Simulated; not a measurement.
# AlN (F-43m): Na_Al, q = +1, part 2 of 2

One charge state (+1) of a substitutional impurity in AlN (F-43m), run in a cell of 54 host atoms with 1 Al taken out and 1 Na put in.

Plane-wave PAW DFT, r2SCAN; relaxation and single points of a defect supercell at fixed charge in a uniform background.

So far: Set-up; Relaxing the atoms, r2SCAN.

## (3) Single point

Level of this step: plane-wave PAW DFT, r2SCAN; single point of a charged defect supercell on the structure relaxed with r2SCAN; PAW set soft_1.

The relaxed structure is kept and the sampling changed to a 2×2×2 shifted mesh. This run also reports how far each state near the gap is spread, and the spin density at the nuclei.

The sampling is now a 2×2×2 shifted mesh.

The input, qp1_M3.point/input.yaml:

```yaml
crystal:
  checkpoint: "../qp1_M3.relax.run"
  host: checkpoint
total_charge: 1
basis:
  ecutwfc: 500
  xc_grid: 2
hamiltonian:
  xc: r2scan
  pseudopotentials: { kind: paw, paw: { folder: soft_1 } }
kpoints:
  mp_grid: { grid: [2, 2, 2], shift: [0.5, 0.5, 0.5] }
magnetization:
  spin_polarized: true
  initial_magnetization: 3
  spin_locking: { lock_magnetization: hard }
scf:
  occupations: { method: fermi_dirac, width: 0.01 }
  max_iter: 60
output:
  forces: true
  eigenvalues: true
  charged_corrections:
    epsilon: 4.64
    static_epsilon: 8.51
    defect_position: [0.333333, 0.666667, 0.666667]
  eigenstates: { localisation: true }
  populations: true
  efg: {}
checkpoint:
  read: "../qp1_M3.relax.run"
  write: "../qp1_M3.point.run"
  compress: false
  write_wavefunctions: false
  write_every: 100000
```

On the command line:

```console
dft run input.yaml --threads 4 --pin off --max-ram 7536MiB --backend cpu --events-out ev --progress --plain --runs-dir out
```

Numbers of over 12 decimals in the logs are rounded to 6 here.

Log:

```text
[...]
crystal.checkpoint: the structure is that of <dir>, a `relax` run, at its step 6: its result, under r2scan at a charge of 1 e; 54 atoms read, 0 with a starting moment; crystal.structure_sha256 for this input is
[...]
Crystal: 54 atoms, lattice volume = 563.102 Å³
Basis set: ecut = 500 eV, 14331 PW (Γ), exchange–correlation on 144×144×144 points (8 copies of the dense FFT grid, shifted against one another)
Bands: 166, of which v1, the nominal top of the filled ones, is band 111 counted from 1 (110 counted from 0)
Symmetry: 1 space group operations
[...]
k-points: 4 of 8 (time reversal used)
[...]
Stability of the state it starts from, as read at its close in the collinear treatment: not read, because the mixer in use, unlike msr1, does not test its closes by its own steps (another_mixer); its run was given moments
Starting moments: Σ|m| = 3 μB on 54 of 54 sites; this step starts from the density that it was given
[...]
SCF iter  11: F=-26016.020044 eV  HF=-26016.020044 eV  |F-HF|=2.00e-8  |Δ(HF+E_count)|=   5.46e-8  Δρ=1.97e-6 (↑1.52e-6 ↓1.97e-6)  dr2=4.43e-8  dr2_τ=6.21e-10  dr2_m=2.47e-9  M=3.000 μB ∫|m|=3.322 μB  ethr=4.52e-11  ⟨swp⟩=12.1  Hψ=6394  notcnv=0
SCF 1 converged in 11 iterations: F = -26016.020044 eV  dr2 = 4.43e-8
[...]
this state was not tested for a lower state beside it, because the mixer in use, unlike msr1, does not test its closes by its own steps (another_mixer; see scf.mixing.algorithm and scf.lower_state_search)
SCF converged after 11 iterations
Magnetization: 3.0000 μB (112.0000 up, 109.0000 down)
Absolute magnetization: 3.3272 μB (∫|ρ↑−ρ↓|, with the PAW one-centre terms)
[...]
Per-site moments (μB) at R_I (Å): [(-6.629817423884141e-6, 0.779182), (0.000363818, 0.777728), (-1.4849598015509055e-5, 0.779341), [... 51 left out ...]
Free energy (F): -26016.020044 eV
[...]
Internal energy: -26016.020044 eV  (E = F + TS)
E sigma→0 (E₀):  -26016.020044 eV
Fermi energy:    7.088006 (↑ 8.820662, ↓ 7.088006) eV
[...]
--- Forces (eV/Å), atoms counted from 1 ---
  atom   1  Al     0.01680070     0.03426905     0.03666308
  atom   2  N     -0.03985151    -0.03486296    -0.03490342
  [... 10 atoms left out ...]
  atom  13  Al     0.10874191     0.00097937     0.00357420
  [... 3 atoms left out ...]
  atom  17  Al    -0.00954632     0.02602950     0.01953272
  atom  18  N     -0.03829275    -0.00896606    -0.00611611
  [... 6 atoms left out ...]
  atom  25  Al    -0.00614485     0.11080566     0.00850991
  [... 3 atoms left out ...]
  atom  29  Al     0.02383347    -0.00478843     0.02293031
  atom  30  N     -0.00831591    -0.04308051    -0.00918001
  [... 3 atoms left out ...]
  atom  34  N     -0.00493453    -0.00914582    -0.03922893
  atom  35  Na    -0.00956515    -0.00181881    -0.00401260
  atom  36  N     -0.10955877    -0.11760198    -0.11090582
  [... 10 atoms left out ...]
  atom  47  Al     0.00743776     0.11307350    -0.00770959
  [... 7 atoms left out ...]
  max |Σ_I F_I| component: 1.97e-2 eV/Å
--- PAW observables at the nuclei: V_zz in 10²¹ V/m², potentials from the cell's mean, atoms counted from 1 ---
  [... 24 lines on atoms farther from the defect left out ...]
  atom  13  Al V_zz =    +0.909168   η = 0.9133   by run symmetry: allowed
            electrostatic potential = -1230.920442 V   contact ρ = 10108.260934 e/Å³   contact ρ_s (e/Å³): all electrons -0.144145, valence -0.140712
  [... 6 lines on atoms farther from the defect left out ...]
  atom  17  Al V_zz =    +0.955750   η = 0.7810   by run symmetry: allowed
[...]
atom  18  N  V_zz =    +7.085952   η = 0.0004   by run symmetry: allowed
[...]
atom  25  Al V_zz =    +0.913197   η = 0.8955   by run symmetry: allowed
[...]
atom  29  Al V_zz =    +0.956851   η = 0.7711   by run symmetry: allowed
[...]
atom  30  N  V_zz =    +7.094778   η = 0.0002   by run symmetry: allowed
[...]
atom  34  N  V_zz =    +7.098410   η = 0.0002   by run symmetry: allowed
[...]
atom  35  Na V_zz =    -0.010504   η = 0.6424   by run symmetry: allowed
[...]
atom  36  N  V_zz =    +7.060334   η = 0.0000   by run symmetry: allowed
[...]
atom  47  Al V_zz =    +0.915555   η = 0.8936   by run symmetry: allowed
[...]
--- Charged-cell corrections in eV (Makov–Payne, q = +1.000 e, ε = 4.640 of the electrons, 8.510 with the ions) ---
[...]
E_corr1          = +0.542727  (monopole, q²α_M/2εL)
  F Makov-Payne    = n/a  (the rows are of the electrons' constant alone; dft place-levels tells what screens the charge)
[...]
--- Band table (eV; the first three rows and the last of 8) ---
[...]
[... further k-points left out ...]
--- Löwdin populations: 54 sites ---
  site symbol       q [e]    m [muB]
     0     Al      1.8716    -0.0000
     1      N      6.0385     0.0006
  [... 10 atoms left out ...]
    12     Al      1.8894    -0.0201
  [... 3 atoms left out ...]
    16     Al      1.8891    -0.0205
    17      N      5.8682     0.6494
  [... 6 atoms left out ...]
    24     Al      1.8894    -0.0201
  [... 3 atoms left out ...]
    28     Al      1.8891    -0.0205
    29      N      5.8678     0.6499
  [... 3 atoms left out ...]
    33      N      5.8677     0.6502
    34     Na      8.1886     0.0038
    35      N      5.8627     0.6592
  [... 10 atoms left out ...]
    46     Al      1.8894    -0.0201
  [... 7 atoms left out ...]
  spilling = 0.007542 (of n_electrons = 221.000000)
```

It took 3.1 min on 4 threads of Arm Neoverse N1, shared host; peak memory 3 GiB; 12 min of CPU time.

Under r2SCAN at a 2×2×2 shifted mesh the largest force component on this structure is 0.16 eV/Å, so it isn't at rest in these settings.

States next to the filling edge at the first k-point, on the run's own zero (eigenstates.tsv). The participation number counts the atoms that a state is spread over, of 54; bands count from 0.

```csv
spin,band,energy (eV),occupation,participation,largest share on,share
down,103,6.274,1.00,11.1,N18,0.15
down,104,6.306,1.00,22.3,N20,0.09
down,105,6.352,1.00,26.9,N24,0.07
down,106,6.352,1.00,26.8,N54,0.08
down,107,6.511,1.00,29.6,N38,0.05
down,108,6.512,1.00,29.6,N38,0.05
down,109,7.871,0.00,3.4,N36,0.53
down,110,8.046,0.00,4.4,N18,0.37
down,111,8.047,0.00,4.3,N34,0.43
down,112,11.800,0.00,49.3,Al9,0.03
down,113,11.911,0.00,47.4,Al9,0.04
up,106,6.223,1.00,25.5,N12,0.09
up,107,6.223,1.00,25.4,N28,0.10
up,108,6.322,1.00,21.0,N30,0.10
up,109,6.322,1.00,20.9,N18,0.12
up,110,6.513,1.00,31.1,N44,0.06
up,111,6.513,1.00,31.1,N2,0.06
up,112,11.743,0.00,49.8,Al9,0.03
up,113,11.898,0.00,47.4,Al9,0.04
up,114,11.898,0.00,47.4,Al9,0.04
up,115,11.945,0.00,53.3,Na35,0.02
up,116,12.576,0.00,47.0,Al15,0.03
```

Under r2SCAN at the first k-point of a 2×2×2 shifted mesh, the highest filled state is spin up, spread over 31 of 54 atoms, and the lowest empty one, 1.36 eV above it, is spin down, spread over 3 of 54 atoms.

Löwdin populations of the atoms near the centre, and their excess over far atoms of the same element, which can also hold differences between inequivalent host sites (the log counts sites from 0):

```csv
atom,distance from the centre (Å),electrons,excess
Na35,0.02,8.189,-
N30,2.17,5.868,-0.163
N18,2.18,5.868,-0.162
N34,2.18,5.868,-0.163
N36,2.21,5.863,-0.168
Al25,3.13,1.889,0.019
Al47,3.13,1.889,0.019
Al29,3.13,1.889,0.018
```

The largest moments in the atoms' spheres: N36 0.45, N34 0.44, N30 0.44, N18 0.44, N54 0.08, N32 0.08 μB.

Contact couplings A = (2/3) μ0 ge μB gN μN ρs / (2S h), for each element's most abundant magnetic isotope:

```csv
atom,isotope,distance from the centre (Å),contact spin density (e/Å³),A (MHz)
Na35,23Na,0.02,0.369,21.5
N36,14N,2.21,0.623,9.9
N30,14N,2.17,0.582,9.3
N34,14N,2.18,0.582,9.3
N18,14N,2.18,0.581,9.3
Al53,27Al,3.14,-0.145,-8.4
Al31,27Al,3.14,-0.145,-8.4
Al23,27Al,3.15,-0.145,-8.4
Al33,27Al,3.14,-0.145,-8.3
Al17,27Al,3.13,-0.145,-8.3
```

From the caveats of place-levels on the r2SCAN run of this state at a 2×2×2 shifted mesh, each cut to its opening words:

- charge +1 (3 μB): its alignment with the host at atomic sites is doubtful: the mean over the far sites moves by -0.0646 eV from their farther parts to their nearer, more than [...]
- charge +1 (3 μB): flagged: stability check not made

## (4) What came out

| Property | Result |
| --- | --- |
| charge | +1 |
| total moment | 3.00 μB, locked in the input |
| energy gained in the first finished relaxation of this state as set up | 4.42 eV, from the randomly displaced start |
| largest displacement from the ideal sites | 0.32 Å |
| neighbours of Na35 | N 2.19, N 2.19, N 2.19, N 2.19, Al 3.13, Al 3.13, Al 3.13, Al 3.13, Al 3.13, Al 3.13, Al 3.13, Al 3.13, Al 3.13, Al 3.15 Å |
| correction by place-levels, image charge and alignment (r2SCAN) | 0.16 eV |
| move of Na35 off its site | 0.02 Å |
| highest filled state at the first k-point | spin up, spread over 31 of 54 atoms |
| lowest empty state at the first k-point | 1.36 eV above it, spin down, spread over 3 of 54 atoms |
| largest moment in an atom's sphere | 0.45 μB on N36; 3 others come within a tenth of that |

At charge +1 the cell relaxes by 4.42 eV from its start (a figure that depends in part on that start) in its first finished relaxation; after the last one (r2SCAN) atoms stand up to 0.32 Å from the ideal sites; at the first k-point the highest filled state is spread over 31 of 54 atoms and the lowest empty one lies 1.36 eV above it. place-levels (r2SCAN) holds charge +1 at 3 μB (lowest) and 1 μB (0.15 eV over the lowest), and puts (+1/0) at 0.64 eV above the valence top, with a gap of 3.92 eV. The energy fell by 4.416 eV from the randomly displaced start; against the sites as typed, N36 ends farthest off, by 0.32 Å, once the mean shift is taken out. Against a neutral run at the same places, place-levels reads the difference in charge as narrow (0.93 Å where it is widest against the cell, wide from 1.31 Å); the carrier so read can be that of either run. What this leaves open: r2SCAN makes the gap too small and tends to spread out bound carriers; force components of up to 0.16 eV/Å remain in a run at the final settings.

[Logs are printed without paths, hosts, clocks, repeated set-up lines and the standing remarks that a program may print on its own settings, such as how far it seeks lower states.]

[Hosts, paths, dates, database ids (printed as entryN), source tags and the programs' standing remarks are cut or masked in the printed files.]

[A defect's name tells the site on which it was built; relaxed atoms can leave that site.]

[For some hosts the program warned that the k-mesh of the response run may be too coarse for force constants and the static dielectric constant; such warnings are not shown here.]
